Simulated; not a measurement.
## Bands by layer and vacuum level of bilayer CuTe

Wanted: the bands by layer, the work function or ionisation potential, and valence spectra of bilayer CuTe.

Program: an electronic-structure code. Level of theory: DFT, PBEsol, plane-wave PAW, default files, scalar-relativistic, in the first sound run; inputs show where later runs differ. Results are calculated unless marked as measured.

Most raw output is cut from this account.

## Step 1: The starting structure

The structure is orthorhombic, space group Pmmn (No. 59). Conventional cell: a = 3.155 Å, b = 4.092 Å, c = 6.956 Å, α = 90.00°, β = 90.00°, γ = 90.00°. Nearest to Te lie 4 Cu at 2.60 to 2.76 Å and 2 Te at 3.15 Å. Nearest to Cu lie 4 Te at 2.60 to 2.76 Å and 4 Cu at 2.67 Å. Farther neighbours and most contacts between anions are not listed.

## Step 2: The crystal that the slab is cut from

The crystal itself, as given and without relaxation, is the reference for what the surface changes.

input.yaml reads:

```yaml
crystal:
  lattice:
    - [3.155, 0.0, 0.0]
    - [0.0, 4.092, 0.0]
    - [0.0, 0.0, 6.956]
  atoms:
    - { symbol: Te, position: [0.5, 0.5, 0.7787] }
    - { symbol: Te, position: [0.0, 0.0, 0.2213] }
    - { symbol: Cu, position: [0.5, 0.0, 0.5473] }
    - { symbol: Cu, position: [0.0, 0.5, 0.4527] }
kpoints:
  mp_grid: { grid: [8, 6, 4] }
scf:
  occupations: { method: fermi_dirac, width: 0.02 }
  n_extra_bands: 4
hamiltonian:
  xc: pbesol
  pseudopotentials: { kind: paw }
output:
  forces: true
  stress: true
```

Launch:

```
$ dft run input.yaml --threads 8 --pin off --max-ram 20480MiB --backend cpu --events-out ev --progress --plain --runs-dir out
```

Run time: 2.9 s. Hardware: 8 threads of Arm Neoverse N1, shared host; peak memory 0.57 GiB.

Numbers from this step:

```yaml
free_energy: -26980.7768 eV
energy_at_zero_smearing: -26980.7755 eV
smearing_term_ts: 0.002471 eV
fermi_energy: 10.88 eV
symmetry_operations: 8
pressure: -2.776 GPa
```

Forces of up to 0.29 eV/Å remain, so this geometry is not at rest at this level. At -2.8 GPa the cell is away from the equilibrium volume of this level: left free, it would shrink.

## Step 3: Relaxation

System of this step: CuTe. The cell holds 8 atoms: 4 Te and 4 Cu. Cell: a = 3.155 Å, b = 4.092 Å, c = 25.833 Å, α = 90.0°, β = 90.0°, γ = 90.0°. It derives from CuTe. How the cell was made: sheets cut from a layered crystal; 2 sheets. Regions: L1, 1 atom (1 Te); L2, 1 atom (1 Cu); L3, 1 atom (1 Cu); mid, 2 atoms (2 Te); rest, 3 atoms (2 Cu and 1 Te). Vacuum lies along c.

Levels and vacuum steps follow bond lengths, so the atoms are relaxed first. A dispersion term is on, which sets the spacing of the sheets.

input.yaml reads:

```yaml
crystal:
  lattice:
    - [3.155, 0.0, 0.0]
    - [0.0, 4.092, 0.0]
    - [0.0, 0.0, 25.8332744]
  atoms:
    - { symbol: Te, position: [0.5, 0.5, 0.709676757] }
    - { symbol: Cu, position: [0.5, 0.0, 0.647368806] }
    - { symbol: Cu, position: [0.0, 0.5, 0.621896325] }
    - { symbol: Te, position: [0.0, 0.0, 0.559588373] }
    - { symbol: Te, position: [0.5, 0.5, 0.440411627] }
    - { symbol: Cu, position: [0.5, 0.0, 0.378103675] }
    - { symbol: Cu, position: [0.0, 0.5, 0.352631194] }
    - { symbol: Te, position: [0.0, 0.0, 0.290323243] }
kpoints:
  mp_grid: { grid: [8, 6, 1] }
scf:
  occupations: { method: fermi_dirac, width: 0.02 }
  n_extra_bands: 8
hamiltonian:
  xc: pbesol
  pseudopotentials: { kind: paw }
  dispersion: d3bj
output:
  forces: true
  write_potential: true
  volumetric_format: []
relax:
  f_tol: 0.03
  max_steps: 45
```

Run time: 34 s. Hardware: 8 threads; peak memory 1.5 GiB.

The steps of the relaxation:

| step | energy less that of the first step (eV) | largest force component (eV/Å) |
| --- | --- | --- |
| 1 | 0.0000 | 0.4193 |
| 2 | -0.0996 | 0.1533 |
| 3 | -0.1313 | 0.2292 |
| 4 | -0.1390 | 0.0155 |
| 5 | -0.1390 | 0.0154 |

The run keeps the 8 symmetry operations that it works with, so distortions that break them were not tested.

The atoms that moved most (Å):

| atom | dx | dy | dz | length |
| --- | --- | --- | --- | --- |
| Te1 | 0.000 | 0.000 | -0.339 | 0.339 |
| Te8 | 0.000 | 0.000 | 0.339 | 0.339 |
| Cu7 | 0.000 | 0.000 | 0.325 | 0.325 |
| Cu2 | 0.000 | 0.000 | -0.325 | 0.325 |
| Cu6 | 0.000 | 0.000 | 0.241 | 0.241 |
| Cu3 | 0.000 | 0.000 | -0.241 | 0.241 |
| Te4 | 0.000 | 0.000 | -0.217 | 0.217 |
| Te5 | 0.000 | 0.000 | 0.217 | 0.217 |

The relaxed structure:

```cif
data_structure
_symmetry_space_group_name_H-M 'P 1'
_symmetry_Int_Tables_number 1
_cell_length_a 3.1550
_cell_length_b 4.0920
_cell_length_c 25.8333
_cell_angle_alpha 90.000
_cell_angle_beta 90.000
_cell_angle_gamma 90.000
_cell_volume 333.51
loop_
_atom_site_label
_atom_site_type_symbol
_atom_site_fract_x
_atom_site_fract_y
_atom_site_fract_z
_atom_site_occupancy
Te1 Te 0.50000 0.50000 0.69656 1
Cu2 Cu 0.50000 0.00000 0.63480 1
Cu3 Cu 0.00000 0.50000 0.61256 1
Te4 Te 0.00000 0.00000 0.55118 1
Te5 Te 0.50000 0.50000 0.44882 1
Cu6 Cu 0.50000 0.00000 0.38744 1
Cu7 Cu 0.00000 0.50000 0.36520 1
Te8 Te 0.00000 0.00000 0.30344 1
```

Numbers from this step:

- free energy: -53964.4509 eV
- energy at zero smearing: -53964.4497 eV
- smearing term TS: 0.002289 eV
- Fermi energy: 3.751 eV
- work function, upper face: 4.592 eV
- work function, lower face: 4.592 eV

The relaxation ends 17 meV an atom lower, with a largest force component of 0.015 eV/Å.

## Step 4: Bands by layer

This is the main run. States are solved along the surface zone's path and weighed by where they lie along the normal, since photoemission sees the top layers.

input.yaml reads:

```yaml
crystal:
  lattice:
    - [3.155, 0.0, 0.0]
    - [0.0, 4.092, 0.0]
    - [0.0, 0.0, 25.8332744]
  atoms:
    - { symbol: Te, position: [0.5, 0.5, 0.6965598822] }
    - { symbol: Cu, position: [0.5, 0.0, 0.634798747] }
    - { symbol: Cu, position: [0.0, 0.5, 0.6125611431] }
    - { symbol: Te, position: [0.0, 0.0, 0.5511778202] }
    - { symbol: Te, position: [0.5, 0.5, 0.4488221798] }
    - { symbol: Cu, position: [0.5, 0.0, 0.3874388569] }
    - { symbol: Cu, position: [0.0, 0.5, 0.365201253] }
    - { symbol: Te, position: [0.0, 0.0, 0.3034401178] }
kpoints:
  mp_grid: { grid: [8, 6, 1] }
scf:
  occupations: { method: fermi_dirac, width: 0.02 }
  n_extra_bands: 11
hamiltonian:
  xc: pbesol
  pseudopotentials: { kind: paw }
output:
  forces: true
  write_potential: true
  volumetric_format: []
  dos:
    projected: true
    de: 0.05
    e_range: [-30, 12]
    method: { smearing: { sigma: 0.12, scheme: gaussian } }
  eigenstates:
    kpoints:
      - [0.5, 0.0, 0.0]
      - [0.46428571, 0.0, 0.0]
      - [0.42857143, 0.0, 0.0]
      - [0.39285714, 0.0, 0.0]
      - [0.35714286, 0.0, 0.0]
      - [0.32142857, 0.0, 0.0]
      # [... 40 more points ...]
      - [0.5, 0.1, 0.0]
      - [0.5, 0.05, 0.0]
    e_range: [-8.0, 6.0]
    unfold:
      supercell_matrix: [[1, 0, 0], [0, 1, 0], [0, 0, 1]]
      layers:
        axis: 3
        edges: [0.148601, 0.418131, 0.418231, 0.581769, 0.581869, 0.851399]
```

The job ended after 26 s (8 threads; peak memory 1.7 GiB; 3.3 min of CPU time).

Numbers from this step:

```
free energy                                    : -53961.4383 eV
energy at zero smearing                        : -53961.4371 eV
zero of energy                                 : Fermi level
share of occupied states in no projected shell : 0.0135 of the occupied states in the window
DOS at the Fermi level                         : 2.288 states/eV/cell
```

A(k,E), total over k along the path and E. Zero: Fermi level.

Ten even steps from '_' (0.1 eV⁻¹) to '@' (11.4 eV⁻¹), each cell a mean:
```
__......::::::::..::::..______________..::..______..::::____
__..::::......::::::::::::............::::--::::--::::______
......--::......::::----::--::..____..::--::::::::::........
........::::::::------------====::....____::----------::....
......______..------::::::....::--____________....____....::
____________..........__________::..________________________
........____....__________________::______________________..
--::::....::::....________________....__________________::--
..::--::::--::........______________::________________--::..
::::..------............____________..--::....____::----::::
::::..::--==--::::::....::..........::--========++**++--::::
::----==--::--==========================++++**%%**==::::::::
####****++++**############%%%%%%##****++++****++****########
******####%%%%%%%%%%%%%%%%%%@@@@@@@@@@@@@@@@%%%%%%##**++++++
****++++****++++++++++++++**************################****
======++++==--------------------------======================
..::----::::::::::::::::::..............::....______........
__..--::......______........____....::------....____________
----..__..................::::::::::::..__..----------------
..__________....____........::::::..__________..............
____________________________________________________________
____________________________________________________________
```
Columns: k along the path (Å⁻¹) from 0 to 3.53; rows upwards: E (eV) from -7.7 to 4.59.

A(k,E), top over k along the path and E. Zero: Fermi level.

Values in eV⁻¹, 12 rows by 16 columns, each cell a mean:
```
0.42 0.80 0.72 0.84 0.92 0.95 0.66 0.48 0.51 0.58 0.97 1.15 0.71 0.83 0.85 0.20
0.63 0.92 1.04 0.70 0.94 1.38 1.16 1.31 0.89 0.59 0.88 1.28 1.45 1.43 0.88 0.66
0.67 0.43 0.29 0.85 1.32 0.89 0.77 0.68 1.00 0.41 0.13 0.28 0.59 0.48 0.54 0.68
0.71 0.50 0.36 0.66 0.41 0.20 0.13 0.12 0.18 0.53 0.11 0.11 0.13 0.13 0.16 0.54
1.00 1.21 1.00 1.01 0.62 0.49 0.18 0.13 0.14 0.62 0.44 0.22 0.19 0.24 0.87 1.06
1.18 0.99 1.79 1.26 0.81 0.87 0.88 0.57 0.51 0.72 1.62 1.63 1.46 2.06 1.96 1.38
2.74 2.72 2.14 2.43 3.12 3.02 3.12 3.27 3.19 2.89 2.72 3.14 3.57 2.97 2.58 2.68
3.56 3.56 4.03 4.31 4.09 4.22 4.25 4.50 4.66 4.70 4.58 4.38 4.16 3.99 3.75 3.59
2.08 2.31 2.33 1.71 1.59 1.67 1.68 1.60 1.63 1.71 1.87 1.83 1.84 1.97 2.02 2.05
0.73 1.21 0.79 0.73 0.69 0.69 0.86 0.71 0.62 0.87 1.20 1.18 0.67 0.60 0.58 0.55
0.73 0.22 0.30 0.43 0.51 0.56 0.64 0.82 0.85 0.59 0.26 0.31 0.78 0.83 0.84 0.87
0.09 0.07 0.07 0.09 0.14 0.12 0.10 0.12 0.12 0.09 0.07 0.07 0.09 0.09 0.09 0.10
```
Columns: k along the path (Å⁻¹) from 0 to 3.53; rows upwards: E (eV) from -7.7 to 4.59.

A(k,E), middle over k along the path and E. Zero: Fermi level.

Ten even steps from '0' (0.02 eV⁻¹) to '9' (1.95 eV⁻¹), each cell a mean:
```
121232211232000000012100012200
013211123333222222233333332000
222442235565454310146433332233
222233345565689933211466665321
221001355545533461000012111123
000000234431000052000000000000
122111331000000015000000000001
643224532100000003200000000037
245435422210000001410000001442
322454311122000000242100014433
211245322211211011233333355422
112221122112222222233345431110
112111122211111111222222222221
222233433332222222345445443222
222243222222222222245666655322
333443222223222223334555443333
123421111222111111112211100111
024311000002211011246521111100
563111001112233334531266666654
420001111112335543100012222345
000000000000000000000000000000
000000000000000000000000000000
```
Columns: k along the path (Å⁻¹) from 0 to 3.53; rows upwards: E (eV) from -7.7 to 4.59.

Peaks of A(k,E) at the labelled points: for each region the eleven nearest the zero at most, each over 6 % of that point's highest, and the highest may be left out; weight and spread sum the levels within three half widths or 0.3 eV, so near peaks share levels. Peaks of the spectral function, the first 40 of 110 rows:

| point | weight on | E (eV) | A (1/eV) | weight near the peak | rms spread of levels (eV) |
| --- | --- | --- | --- | --- | --- |
| X | total | -5.82 | 4.429 | 4 | 0.154 |
| X | total | -4.14 | 7.168 | 4 | 0.044 |
| X | total | -3.46 | 9.255 | 8 | 0.165 |
| X | total | -3.2 | 9.32 | 8 | 0.165 |
| X | total | -2.48 | 10.04 | 8 | 0.133 |
| X | total | -1.2 | 4.203 | 4 | 0.263 |
| X | total | -0.68 | 4.079 | 4 | 0.263 |
| X | total | 0.5 | 5.903 | 4 | 0.075 |
| X | total | 2.14 | 3.499 | 2 | 0 |
| X | total | 3.14 | 3.452 | 2 | 0 |
| X | top | -5.8 | 1.734 | 1.291 | 0.141 |
| X | top | -4.14 | 3.1 | 1.704 | 0.044 |
| X | top | -3.48 | 4.382 | 3.767 | 0.166 |
| X | top | -3.2 | 4.312 | 3.767 | 0.166 |
| X | top | -2.48 | 4.817 | 3.856 | 0.133 |
| X | top | -1.2 | 1.742 | 1.623 | 0.263 |
| X | top | -0.68 | 1.645 | 1.623 | 0.263 |
| X | top | 0.54 | 2.113 | 1.366 | 0.067 |
| X | top | 2.14 | 1.317 | 0.753 | 0 |
| X | top | 3.14 | 1.229 | 0.708 | 0 |
| X | middle | -6.1 | 2.061 | 1.415 | 0.105 |
| X | middle | -4.18 | 0.98 | 0.59 | 0.041 |
| X | middle | -3.2 | 0.694 | 0.464 | 0.138 |
| X | middle | -2.32 | 0.436 | 0.287 | 0.128 |
| X | middle | -1.18 | 0.718 | 0.753 | 0.263 |
| X | middle | -0.68 | 0.788 | 0.753 | 0.263 |
| X | middle | 0.42 | 2.067 | 1.267 | 0.013 |
| X | middle | 2.14 | 0.864 | 0.493 | 0 |
| X | middle | 3.14 | 0.992 | 0.582 | 0 |
| Γ | total | -4.3 | 5.396 | 4 | 0.214 |
| Γ | total | -3.04 | 11.27 | 12 | 0.276 |
| Γ | total | -2.34 | 9.043 | 10 | 0.333 |
| Γ | total | -1.8 | 6.525 | 8 | 0.372 |
| Γ | total | -1.24 | 2.777 | 4 | 0.252 |
| Γ | total | -0.34 | 2.177 | 1 | 0 |
| Γ | total | 0.3 | 2.075 | 1 | 0 |
| Γ | total | 2.04 | 4.959 | 5 | 0.275 |
| Γ | total | 2.98 | 3.856 | 4 | 0.287 |
| Γ | total | 3.92 | 4.321 | 3 | 0.121 |
| Γ | top | -5.74 | 0.853 | 0.431 | 0 |

The DOS has structure finer than the step of the table below, so its rows give means over 1 eV, whole bins alone (the curve runs from -15.1 to 4.67 eV). Peaks (eV: height): total -10.8: 4.78, -5.1: 6.14, -3.2: 27.1, 4.0: 7.12; Cu 3d -3.2: 22.4, -2.6: 20.0, -2.3: 18.7; Te 5p -5.4: 3.26, -3.8: 4.30, -3.1: 4.06, -1.0: 4.12; Te 5s -12.0: 3.89, -11.5: 3.05, -10.8: 4.10; Cu 4s -12.6: 0.551, -5.5: 1.11, 2.8: 1.99, 4.0: 2.27.

* holds the states left over by the projection beside any projected weight of its own. The DOS by E, zero at the Fermi level; means over each step; values in states/eV/cell:

| E (eV) | total | Cu 3d | Te 5p | Te 5s | Cu 4s | Cu 4p* |
| --- | --- | --- | --- | --- | --- | --- |
| -14 | 0.00433 | 0 | 2.6e-5 | 0.00289 | 0.00138 | 0 |
| -13 | 1.16 | 0.0111 | 0.0432 | 0.805 | 0.294 | 5.3e-4 |
| -12 | 3.52 | 0.0864 | 0.212 | 2.87 | 0.339 | 0.00612 |
| -11 | 2.94 | 0.121 | 0.165 | 2.46 | 0.179 | 0.0112 |
| -10 | 0.382 | 0.0191 | 0.00641 | 0.345 | 0.00867 | 0.00248 |
| -9 | 0 | 0 | 0 | 0 | 0 | 0 |
| -8 | 0 | 0 | 0 | 0 | 0 | 0 |
| -7 | 0.0630 | 0.00583 | 0.0370 | 0.00688 | 0.0126 | 6.5e-4 |
| -6 | 3.28 | 0.416 | 1.97 | 0.197 | 0.658 | 0.0373 |
| -5 | 4.62 | 1.23 | 2.40 | 0.227 | 0.700 | 0.0627 |
| -4 | 10.3 | 6.16 | 3.45 | 0.235 | 0.336 | 0.133 |
| -3 | 21.6 | 18.4 | 2.53 | 0.212 | 0.131 | 0.252 |
| -2 | 11.8 | 9.46 | 1.96 | 0.0803 | 0.139 | 0.156 |
| -1 | 6.65 | 2.70 | 3.42 | 0.100 | 0.205 | 0.220 |
| 0 | 2.73 | 0.696 | 1.85 | 0.0337 | 0.0430 | 0.103 |
| 1 | 1.76 | 0.178 | 1.43 | 0.0575 | 0.0210 | 0.0739 |
| 2 | 1.52 | 0.0567 | 0.713 | 0.0622 | 0.390 | 0.300 |
| 3 | 5.55 | 0.173 | 1.70 | 0.135 | 1.64 | 1.90 |
| 4 | 4.89 | 0.105 | 1.01 | 0.0711 | 1.43 | 2.28 |

This run's widths, added to any smearing of the DOS itself: Gaussian 0.3 eV, Lorentzian 0.05 eV plus 0.05 an eV of depth. Table of intensity by binding energy, zero at the Fermi level; values in % of the maximum within 13 eV:

| binding energy (eV) | 21.2 eV | 40.8 eV | 60 eV | 1486.7 eV | 5950 eV |
| --- | --- | --- | --- | --- | --- |
| -1 | 0.991 | 0.566 | 0.521 | 0.700 | 1.17 |
| 0 | 19.2 | 5.03 | 3.57 | 8.24 | 20.0 |
| 1 | 70.4 | 23.4 | 18.4 | 34.1 | 72.5 |
| 2 | 54.1 | 48.0 | 47.3 | 49.2 | 47.0 |
| 3 | 95.3 | 99.2 | 99.5 | 98.3 | 80.9 |
| 4 | 76.4 | 40.8 | 37.0 | 49.9 | 81.0 |
| 5 | 44.3 | 13.0 | 9.55 | 22.3 | 58.2 |
| 6 | 33.7 | 6.69 | 4.00 | 15.1 | 47.1 |
| 7 | 3.45 | 1.02 | 0.768 | 2.03 | 6.06 |
| 8 | 1.15 | 0.495 | 0.421 | 1.10 | 3.81 |
| 9 | 0.693 | 0.408 | 0.364 | 1.37 | 5.94 |
| 10 | 0.843 | 0.842 | 0.800 | 4.80 | 24.1 |
| 11 | 2.11 | 2.58 | 2.41 | 17.2 | 88.4 |
| 12 | - | 2.72 | 2.51 | 19.3 | 99.8 |
| 13 | - | 1.06 | 0.971 | 7.78 | 40.1 |
| 14 | - | 0.267 | 0.245 | 1.62 | 8.13 |
| 15 | - | 0.136 | 0.125 | 0.668 | 3.22 |

Maxima picked by a test of local sharpness, so broad peaks and shoulders can be missing; peaks within 0.45 eV of a curve's cut are left out. Valence peaks, by row:

| photon energy (eV) | binding energy (eV) | height (% of the maximum within 13 eV) | main shell | its share (%) |
| --- | --- | --- | --- | --- |
| 21.2 | 5.3 | 49.09 | Te 5p | 92.29 |
| 21.2 | 3.15 | 100 | Te 5p | 53.3 |
| 21.2 | 1.05 | 71.2 | Te 5p | 87.71 |
| 40.8 | 3.1 | 100 | Cu 3d | 94 |
| 60 | 3.1 | 100 | Cu 3d | 98.82 |
| 60 | 2.75 | 99.71 | Cu 3d | 99.21 |
| 1487 | 12 | 19.33 | Te 5s | 89.54 |
| 1487 | 10.9 | 17.36 | Te 5s | 90.14 |
| 1487 | 5.25 | 23.81 | Te 5p | 56.32 |
| 1487 | 3.1 | 100 | Cu 3d | 82.01 |
| 5950 | 12 | 100 | Te 5s | 93.96 |
| 5950 | 10.9 | 89.25 | Te 5s | 95.2 |
| 5950 | 5.35 | 67.13 | Te 5p | 68.02 |
| 5950 | 3.85 | 82.86 | Te 5p | 71.69 |
| 5950 | 3.2 | 87.52 | Te 5p | 61.04 |
| 5950 | 1.05 | 73.01 | Te 5p | 85.13 |

The planar mean, electrostatic potential oscillates, so the rows of the table below give means over windows of 1 Å about each position, cut where the curve ends. Its maxima inside the range that stand out by 2 % of the span (Å: eV): 7.9: 0.672, 11.6: 0.712, 12.9: 1.96, 14.2: 0.712, 17.9: 0.672. Its minima: 7.3: -2.03, 9.8: -12.8, 12.2: -2.27, 13.6: -2.27, 16.1: -12.8, 18.5: -2.03.

From the Fermi level. The planar mean, electrostatic potential by z; means over each step:

z (Å), planar mean, electrostatic potential (eV) and a bar from the least value:
```
        0        4.6 ##############################
        1        4.6 ##############################
        2        4.6 ##############################
        3        4.6 ##############################
        4        4.6 ##############################
        5        4.6 ##############################
        6        4.2 #############################
        7        0.1 #####################
        8       -0.9 ###################
        9       -6.4 #########
       10      -10.0 ##
       11       -2.9 ###############
       12       -0.9 ###################
       13        0.8 #######################
       14       -0.7 ####################
       15       -3.8 ##############
       16      -10.8 
       17       -5.1 ###########
       18       -0.6 ####################
       19        0.9 #######################
       20        4.3 #############################
       21        4.6 ##############################
       22        4.6 ##############################
       23        4.6 ##############################
       24        4.6 ##############################
       25        4.6 ##############################
```

Shapes are the site's partial DOS without matrix elements, which overweights lines from ligand s bands. Table of intensity, Cu L-alpha by emission energy less the core level's binding energy, zero at the Fermi level; read off at these points:

| emission energy less the core level's binding energy (eV) | intensity, Cu L-alpha (% of the unpolarised maximum) |
| --- | --- |
| -15.00 | 0.244 |
| -14.50 | 0.274 |
| -14.00 | 0.314 |
| -13.50 | 0.376 |
| -13.00 | 0.480 |
| -12.50 | 0.647 |
| -12.00 | 0.823 |
| -11.50 | 0.943 |
| -11.00 | 1.05 |
| -10.50 | 1.02 |
| -10.00 | 0.895 |
| -9.50 | 0.889 |
| -9.00 | 0.987 |
| -8.50 | 1.16 |
| -8.00 | 1.42 |
| -7.50 | 1.82 |
| -7.00 | 2.48 |
| -6.50 | 3.79 |
| -6.00 | 6.28 |
| -5.50 | 10.0 |
| -5.00 | 15.0 |
| -4.50 | 25.7 |
| -4.00 | 45.7 |
| -3.50 | 75.2 |
| -3.00 | 98.9 |
| -2.82 | 99.9 |
| -2.50 | 93.4 |
| -2.00 | 60.6 |
| -1.50 | 36.5 |
| -1.00 | 23.9 |
| -0.50 | 14.9 |
| 0.00 | 7.75 |
| 0.50 | 3.95 |
| 1.00 | 2.60 |

(Continued in part 2 of 2.)

[Logs are printed without paths, hosts, clocks, repeated set-up lines and the standing remarks that a program may print on its own settings, such as how far it seeks lower states.]

[Hosts, paths, dates, database ids (printed as entryN), source tags and the programs' standing remarks are cut or masked in the printed files.]

[Maps of the electrostatic potential energy from the program leave out the sawtooth potential of an applied field or a dipole correction, so their vacuum need not be flat; work functions include it.]
